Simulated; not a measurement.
# Monolayer H-MoSe2 in a field along the normal: induced dipole (PBEsol)

A gate puts a field across monolayer H-MoSe2. How large is the induced dipole, and what happens to the gap?

All values are computed: unnamed code, PBEsol, plane waves, no spin–orbit coupling; sawtooth field with a dipole correction, atoms held at their zero-field places, cell area 9.39 Å². The field is the one in the vacuum. Energy changes count from the zero-field run.

```
field (V/Å)  dipole (e·Å)  energy change (meV)  gap on the path (eV)
       0.05         0.014                 -0.4                  1.50
        0.1         0.029                 -1.4                  1.50
        0.2         0.057                 -5.7                  1.50
        0.3             ?                    ?                     ?
        0.4         0.115                -23.0                  1.50
```

**Fit.** A least-squares line through the shown values, as rounded, is dipole = 0.000 + 0.288 × field (V/Å); it misses them by 0.001 e·Å at most. The fit misses the rows by 0.000 e·Å on average, and their plain mean by 0.032 e·Å, so the fit does better. The slope is the electronic polarisability of the cell, α = 0.288 e·Å²/V. It also sets the energy, −αF²/2 for a sheet without a dipole of its own: -23.0 meV at 0.4 V/Å. From the weakest to the strongest field the gap on the path changes by +0.00 eV.

**The withheld row.** The prediction is 0.000 + 0.288 × (0.3) = 0.086 e·Å. The run gave dipole 0.086 e·Å, energy change -12.9 meV, gap on the path 1.50 eV. The miss in dipole is +0.000 e·Å, within the scatter of the fitted rows. The mean of the shown rows would have missed by +0.032 e·Å.

Ions don't move, so the lattice part of the screening is missing; semilocal functionals overestimate polarisabilities somewhat.

Measured cost of this study's runs, whether or not they are used above (MoSe2, 3 atoms, cutoff 420 eV), all on 4 threads of Arm Neoverse V1, shared host:

| run | level | k-mesh | runs | wall time |
| --- | --- | --- | --- | --- |
| relaxation of atoms | PBEsol+D3(BJ) | 6×6×1 | 1 | 4.8 s |
| SCF, states at listed k-points and DOS | PBEsol | 12×12×1 | 1 | 8.5 s |
| SCF and bands | PBEsol | 12×12×1 | 5 | 9 to 11 s each |

[Logs are printed without paths, hosts, clocks, repeated set-up lines and the standing remarks that a program may print on its own settings, such as how far it seeks lower states.]
